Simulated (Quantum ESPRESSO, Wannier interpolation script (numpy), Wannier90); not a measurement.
# Pt: Hall response under strain, part 2 of 2

Aim: follow the Hall conductivities of Pt as the cell is strained.

Quantum ESPRESSO and Wannier90; PBE, plane waves, spinors with spin–orbit coupling; Wannier interpolation.

So far, spin Hall conductivity: step 6 (interpolation on dense meshes) 2183.

## 9. Sums over the zone

Level of this step: Wannier interpolation of PBE plane-wave DFT on spinors with spin-orbit coupling, PseudoDojo norm-conserving fully relativistic potentials; rigid bands, intrinsic parts (Wannier interpolation script (numpy)).

The same sums are made on Wannier90's model.

berry.in reads:

```
seed = w
model = wannier90
reduce_mesh = true
fermi_energy = 24.61655
temperature = 100
threads = 4
electrons = 10
meshes = 42 42 42  96 96 96  138 138 138
outer_window = 13.8 66.53
frozen_window = 13.8 27.62
l_leaves_out = 2  # p shells of the metals
broadening = 0.05
```

Command:

```console
$ python berry.py berry.in
```

Log:

```text
Wannier interpolation of Berry-phase quantities

 bands 38, functions 18, k-points 216 (6 6 6), neighbours 8
 states in the outer window: 32 to 36; frozen: 10 to 12
 subspace: Omega_I = 14.0109 A^2 [...]; least singular value of the projections 1.19e-01; [...]; share on the trial orbitals 0.9936
 total spread 24.1210 A^2
   n      centre (A)                     spread (A^2)
   1    0.0000    0.0000    0.0000     1.8463
   2    0.0000    0.0000    0.0000     1.8463
   3    0.0000    0.0000    0.0000     2.0416
   4    0.0000    0.0000    0.0000     2.0416
   5    0.0000    0.0000    0.0000     2.0417
   6    0.0000    0.0000    0.0000     2.0417
[...]
sums are averaged over 96 operations of the point group (48 with time reversal)
 Fermi level of the model for 10 electrons at 100 K: 24.6369 eV (+20 meV from the typed one)
 model ready after 4 s

 anomalous Hall conductivity at the Fermi level (S/cm)
   mesh            T = 0: yz          zx          xy    |  T: yz          zx          xy       seconds   points summed
   42   42   42          0.0         0.0         0.0  |         0.0         0.0         0.0      11.2     74088
   96   96   96          0.0         0.0         0.0  |         0.0         0.0         0.0       4.9     31320
  138  138  138          0.0         0.0         0.0  |         0.0         0.0         0.0      11.8     78624
 mesh 42 42 42: spin Hall z:xy x:yz y:zx    2174.7    2174.7    2174.7; orbital    1594.6    1594.6    1594.6; Nernst   0.000   0.000   0.000
 mesh 96 96 96: spin Hall z:xy x:yz y:zx    2177.6    2177.6    2177.6; orbital    1597.1    1597.1    1597.1; Nernst   0.000   0.000   0.000
 mesh 138 138 138: spin Hall z:xy x:yz y:zx    2174.1    2174.1    2174.1; orbital    1594.5    1594.5    1594.5; Nernst   0.000   0.000   0.000
 largest part removed by the averaging on the shifted mesh 42 42 42 (noise of model and mesh): ahc 0, shc 1, ohc 3

 at the Fermi level, T = 100 K: states below 10.001, density of states 1.665 /eV a cell
[...]
plasma energies xx yy zz (eV):    7.746    7.746    7.746
[...]
spin Hall conductivity ((hbar/e) S/cm); rows current, columns field
   x         0.0        0.0        0.0
             0.0        0.0     2174.1
             0.0    -2174.1        0.0
   y         0.0        0.0    -2174.1
             0.0        0.0        0.0
          2174.1        0.0        0.0
   z         0.0     2174.1        0.0
         -2174.1        0.0        0.0
             0.0        0.0        0.0
 orbital (atom-centred) Hall conductivity ((hbar/e) S/cm); rows current, columns field
   x         0.0        0.0        0.0
             0.0        0.0     1594.5
             0.0    -1594.5        0.0
   y         0.0        0.0    -1594.5
             0.0        0.0        0.0
          1594.5        0.0        0.0
   z         0.0     1594.5        0.0
         -1594.5        0.0        0.0
             0.0        0.0        0.0
[...]
done after 32 s
```

Run time: 33 s. Hardware: 4 threads of Arm Neoverse V1, shared host; peak memory 0.26 GiB; 2 min of CPU time.

Counting electrons on the dense mesh moves the Fermi energy by +20 meV from the typed one; the mesh and smearing of the self-consistent run and the miss of the model all enter. All sums of the script use the moved value.

The model follows the run's bands within 1.5 eV of the Fermi energy to 6.2 meV r.m.s. and 25 meV at worst, inside the 50 and 400 meV that were set as limits.

On the meshes from coarse to fine the spin Hall component z:xy at 100 K reads 2175, 2178 and 2174 (hbar/e) S/cm. The last step changes it by under 1 %, so at the Fermi energy the sum has settled for this model.

## 10. The state with spin–orbit coupling, Quantum ESPRESSO

The cell is changed (axial strain +0.040, counted from the unstrained cell), and the chain is run anew.

The cell differs from the one that the last finished run ended in (a 2.745 → 2.803 Å, b 2.745 → 2.803 Å, c 2.745 → 2.719 Å, α 60.0 → 61.0°, β 60.0 → 61.0°, γ 60.0 → 58.0°).

scf.in reads:

```
&control
  calculation = 'scf', prefix = 'w', outdir = './tmp', pseudo_dir = './pseudo'
/
&system
  ibrav = 0, nat = 1, ntyp = 1
  ecutwfc = 71
  occupations = 'smearing', smearing = 'fd', degauss = 0.003675
  nbnd = 29
  noncolin = .true., lspinorb = .true.
/
&electrons
  conv_thr = 1e-09, mixing_beta = 0.4, mixing_mode = 'plain', electron_maxstep = 100
/
CELL_PARAMETERS angstrom
 0.00000000 1.92282065 2.03933600
 1.92282065 0.00000000 2.03933600
 1.92282065 1.92282065 0.00000000
ATOMIC_SPECIES
 Pt 1.0 Pt.upf
ATOMIC_POSITIONS crystal
 Pt 0.00000000 0.00000000 0.00000000
K_POINTS automatic
 9 9 9 0 0 0
```

Command:

```console
$ OMP_NUM_THREADS=1 mpirun -n 4 pw.x -nk 4 -in scf.in > scf.out
```

Log:

```text
[excerpt: banner, timings and solver notes left out]
[banner, memory and clock lines left out]
     bravais-lattice index     =            0
     lattice parameter (alat)  =       5.2967  a.u.
     unit-cell volume          =     101.7637 (a.u.)^3
     number of atoms/cell      =            1
     number of atomic types    =            1
     number of electrons       =        18.00
     number of Kohn-Sham states=           29
[...]
The total energy is F=E-TS. E is the sum of the following terms:
     one-electron contribution =     -51.52807041 Ry
     hartree contribution      =      38.04546955 Ry
     xc contribution           =     -47.71844344 Ry
     ewald contribution        =    -200.42641135 Ry
     convergence has been achieved in   8 iterations
     XML data file, charge density, pseudopotentials, collected wavefunctions
                                        0.00s GPU  (     618 calls)
                                        0.00s GPU  (     618 calls)
[key lines of the parts left out:]
!    total energy              =    -261.62839391 Ry
the Fermi energy is    23.6467 ev
```

It took 20 s on 4 MPI ranks; 78 s of CPU time.

Read from the output:

- Fermi energy: 23.65 eV

The run, held to time reversal, converged; its Fermi energy lies at 23.65 eV on this program's zero.

## 11. Wannier90

Wannier90 is run for this member, with no localisation steps.

w.win reads:

```
num_wann = 18
num_bands = 38
exclude_bands = 1-8
dis_win_max = 65.63
dis_froz_max = 26.65
dis_num_iter = 40
dis_conv_tol = 1e-7
dis_mix_ratio = 0.8
num_iter = 0
conv_tol = 1e-6
conv_window = 4
num_print_cycles = 50
guiding_centres = true
spinors = true
spn_formatted = true
write_u_matrices = true
begin projections
f=0.000000,0.000000,0.000000:s;p;d
end projections
begin unit_cell_cart
ang
 0.00000000 1.92282065 2.03933600
 1.92282065 0.00000000 2.03933600
 1.92282065 1.92282065 0.00000000
end unit_cell_cart
begin atoms_frac
Pt 0.00000000 0.00000000 0.00000000
end atoms_frac
mp_grid = 6 6 6
begin kpoints
 0.0000000000 0.0000000000 0.0000000000
 0.0000000000 0.0000000000 0.1666666667
 0.0000000000 0.0000000000 0.3333333333
 ... (the rest of the uniform mesh)
end kpoints
```

Command:

```console
$ OMP_NUM_THREADS=1 mpirun -n 4 wannier90.x w > wannier90.out
```

Log:

```text
[excerpt: banners, tables of k-points and intermediate centres left out]
                                    SYSTEM
                                    ------
                              Lattice Vectors (Ang)
                    a_1     0.000000   1.922821   2.039336
                    a_2     1.922821   0.000000   2.039336
                    a_3     1.922821   1.922821   0.000000
                   Unit Cell Volume:      15.07983  (Ang^3)
                        Reciprocal-Space Vectors (Ang^-1)
                    b_1    -1.633846   1.633846   1.540498
[...]
 All done: wannier90 exiting
```

Wannier90's subspace iteration was stopped at its cap, which is common practice; the check of the interpolation is the first test of the model.

This step gave:

| Quantity | Value |
| --- | --- |
| gauge-invariant spread | 14.00 Å² |
| diagonal spread | 0.001865 Å² |
| off-diagonal spread | 10.03 Å² |
| total spread | 24.03 Å² |

Interpolated by postw90 (geninterp) along a path through the zone, the model misses the run's bands near the Fermi energy by 9.3 meV r.m.s. (61 meV at most).

## 12. Sums over the zone

The same sums are made on Wannier90's model.

berry.in reads:

```
seed = w
model = wannier90
reduce_mesh = true
fermi_energy = 23.64671
temperature = 100
threads = 4
electrons = 10
meshes = 36 36 36  72 72 72  114 114 114
outer_window = 13.17 65.63
frozen_window = 13.17 26.65
l_leaves_out = 2  # p shells of the metals
broadening = 0.05
```

Command:

```console
$ python berry.py berry.in
```

Log:

```text
Wannier interpolation of Berry-phase quantities

 bands 38, functions 18, k-points 216 (6 6 6), neighbours 10
 states in the outer window: 32 to 36; frozen: 10 to 12
 subspace: Omega_I = 13.9986 A^2 [...]; least singular value of the projections 1.24e-01; [...]; share on the trial orbitals 0.9939
 total spread 24.0317 A^2
   n      centre (A)                     spread (A^2)
   1    0.0000    0.0000    0.0000     1.8261
   2    0.0000    0.0000    0.0000     1.8261
   3    0.0000    0.0000    0.0000     1.9969
   4    0.0000    0.0000    0.0000     1.9969
   5    0.0000    0.0000    0.0000     2.0410
   6    0.0000    0.0000    0.0000     2.0410
[...]
sums are averaged over 32 operations of the point group (16 with time reversal)
 Fermi level of the model for 10 electrons at 100 K: 23.6590 eV (+12 meV from the typed one)
 model ready after 5 s

 anomalous Hall conductivity at the Fermi level (S/cm)
   mesh            T = 0: yz          zx          xy    |  T: yz          zx          xy       seconds   points summed
   36   36   36          0.0         0.0         0.0  |         0.0         0.0         0.0       6.8     46656
   72   72   72          0.0         0.0         0.0  |         0.0         0.0         0.0       5.2     35208
  114  114  114          0.0         0.0         0.0  |         0.0         0.0         0.0      17.2    118800
 mesh 36 36 36: spin Hall z:xy x:yz y:zx    1832.4    2215.3    2181.5; orbital    1277.4    1683.8    1626.0; Nernst   0.000   0.000   0.000
 mesh 72 72 72: spin Hall z:xy x:yz y:zx    1831.9    2218.1    2182.9; orbital    1276.7    1683.7    1628.5; Nernst   0.000   0.000   0.000
 mesh 114 114 114: spin Hall z:xy x:yz y:zx    1834.2    2220.0    2185.1; orbital    1280.4    1687.9    1629.8; Nernst   0.000   0.000   0.000
 largest part removed by the averaging on the shifted mesh 36 36 36 (noise of model and mesh): ahc 0, shc 10, ohc 9

 at the Fermi level, T = 100 K: states below 9.998, density of states 1.719 /eV a cell
[...]
plasma energies xx yy zz (eV):    7.912    7.912    7.493
[...]
spin Hall conductivity ((hbar/e) S/cm); rows current, columns field
   x         0.0        0.0        0.0
             0.0        0.0     2220.0
             0.0    -2185.1        0.0
   y         0.0        0.0    -2220.0
             0.0        0.0        0.0
          2185.1        0.0        0.0
   z         0.0     1834.2        0.0
         -1834.2        0.0        0.0
             0.0        0.0        0.0
 orbital (atom-centred) Hall conductivity ((hbar/e) S/cm); rows current, columns field
   x         0.0        0.0        0.0
             0.0        0.0     1687.9
             0.0    -1629.8        0.0
   y         0.0        0.0    -1687.9
             0.0        0.0        0.0
          1629.8        0.0        0.0
   z         0.0     1280.4        0.0
         -1280.4        0.0        0.0
             0.0        0.0        0.0
[...]
done after 34 s
```

Wall time 34 s (4 threads); peak memory 0.29 GiB; 2.1 min of CPU time.

The model follows the run's bands within 1.5 eV of the Fermi energy to 9.3 meV r.m.s. and 61 meV at worst, inside the 50 and 400 meV that were set as limits.

On the meshes from coarse to fine the spin Hall component z:xy at 100 K reads 1832, 1832 and 1834 (hbar/e) S/cm. The last step changes it by under 1 %, so at the Fermi energy the sum has settled for this model.

## 13. Side by side

| run | spin Hall conductivity ((hbar/e) S/cm) | miss along the path near the Fermi energy, r.m.s. (eV) |
| --- | --- | --- |
| unstrained | 2183 | 0.0055 |
| volume strain -0.030 | 2174 | 0.0062 |
| axial strain +0.040 | 1834 | 0.0093 |

The runs together, line z:xy. The spin Hall conductivity, z:xy by shift of the Fermi energy, zero at the neutral filling; values in (hbar/e) S/cm:

| shift of the Fermi energy (eV) | unstrained | volume strain -0.030 | axial strain +0.040 |
| --- | --- | --- | --- |
| -1.50 | -451 | -282 | -818 |
| -1.40 | -227 | -171 | -669 |
| -1.35 | -166 | -121 | -554 |
| -1.25 | -54.9 | -20.1 | -379 |
| -1.20 | 2 | 31.6 | -305 |
| -1.10 | 120 | 144 | -156 |
| -1.00 | 249 | 266 | -11.4 |
| -0.95 | 309 | 325 | 68.2 |
| -0.85 | 398 | 411 | 203 |
| -0.75 | 520 | 537 | 351 |
| -0.70 | 585 | 601 | 421 |
| -0.60 | 723 | 736 | 575 |
| -0.55 | 794 | 807 | 630 |
| -0.45 | 934 | 944 | 771 |
| -0.35 | 1095 | 1100 | 945 |
| -0.30 | 1221 | 1223 | 1052 |
| -0.20 | 1583 | 1566 | 1292 |
| -0.10 | 1951 | 1931 | 1648 |
| -0.05 | 2098 | 2084 | 1762 |
| 0.00 | 2183 | 2174 | 1834 |
| 0.05 | 2203 | 2202 | 1880 |
| 0.10 | 2182 | 2189 | 1904 |
| 0.20 | 2088 | 2106 | 1849 |
| 0.30 | 1954 | 1978 | 1754 |
| 0.35 | 1872 | 1900 | 1704 |
| 0.45 | 1699 | 1734 | 1587 |
| 0.55 | 1530 | 1571 | 1473 |
| 0.60 | 1451 | 1493 | 1420 |
| 0.70 | 1297 | 1343 | 1336 |
| 0.75 | 1221 | 1271 | 1292 |
| 0.85 | 1080 | 1137 | 1208 |
| 0.95 | 938 | 991 | 1104 |
| 1.00 | 881 | 924 | 1057 |
| 1.10 | 798 | 830 | 938 |
| 1.20 | 733 | 764 | 837 |
| 1.25 | 705 | 736 | 795 |
| 1.35 | 653 | 681 | 722 |
| 1.40 | 629 | 660 | 689 |
| 1.50 | 589 | 616 | 631 |

The three components z:xy, x:yz and y:zx, in (ħ/e) S/cm:

| run | z:xy | x:yz | y:zx |
| --- | --- | --- | --- |
| unstrained | 2183 | 2183 | 2183 |
| volume strain -0.030 | 2174 | 2174 | 2174 |
| axial strain +0.040 | 1834 | 2220 | 2185 |

## 14. Outcome

| Item | Value |
| --- | --- |
| spin Hall conductivity z:xy, unstrained | 2183 (hbar/e) S/cm |
| spin Hall conductivity z:xy, volume strain -0.030 | 2174 (hbar/e) S/cm |
| spin Hall conductivity z:xy, axial strain +0.040 | 1834 (hbar/e) S/cm |

In words: The component that moves most, z:xy, spans 1834 to 2183 (ħ/e) S/cm over the 3 runs whose values stand. Axial strain changes the main axis by the stated share at fixed volume. Only the intrinsic part is computed; wherever there are carriers, scattering adds side-jump and skew parts of either sign.

[Logs and program files are shortened in this print: banners, set-up blocks, solver, clock and traceback lines can be left out without a mark of their own.]

[Logs are printed without paths, hosts, clocks, repeated set-up lines and the standing remarks that a program may print on its own settings, such as how far it seeks lower states.]

[Hosts, paths, dates, database ids (printed as entryN), source tags and the programs' standing remarks are cut or masked in the printed files.]

[Where a cell is said to come from a database of computed structures, the database is the Materials Project.]

[Lattice constants of own cells that a recipe calls measured were typed without a cited source.]

[This study's Quantum ESPRESSO runs used version 7.5.]
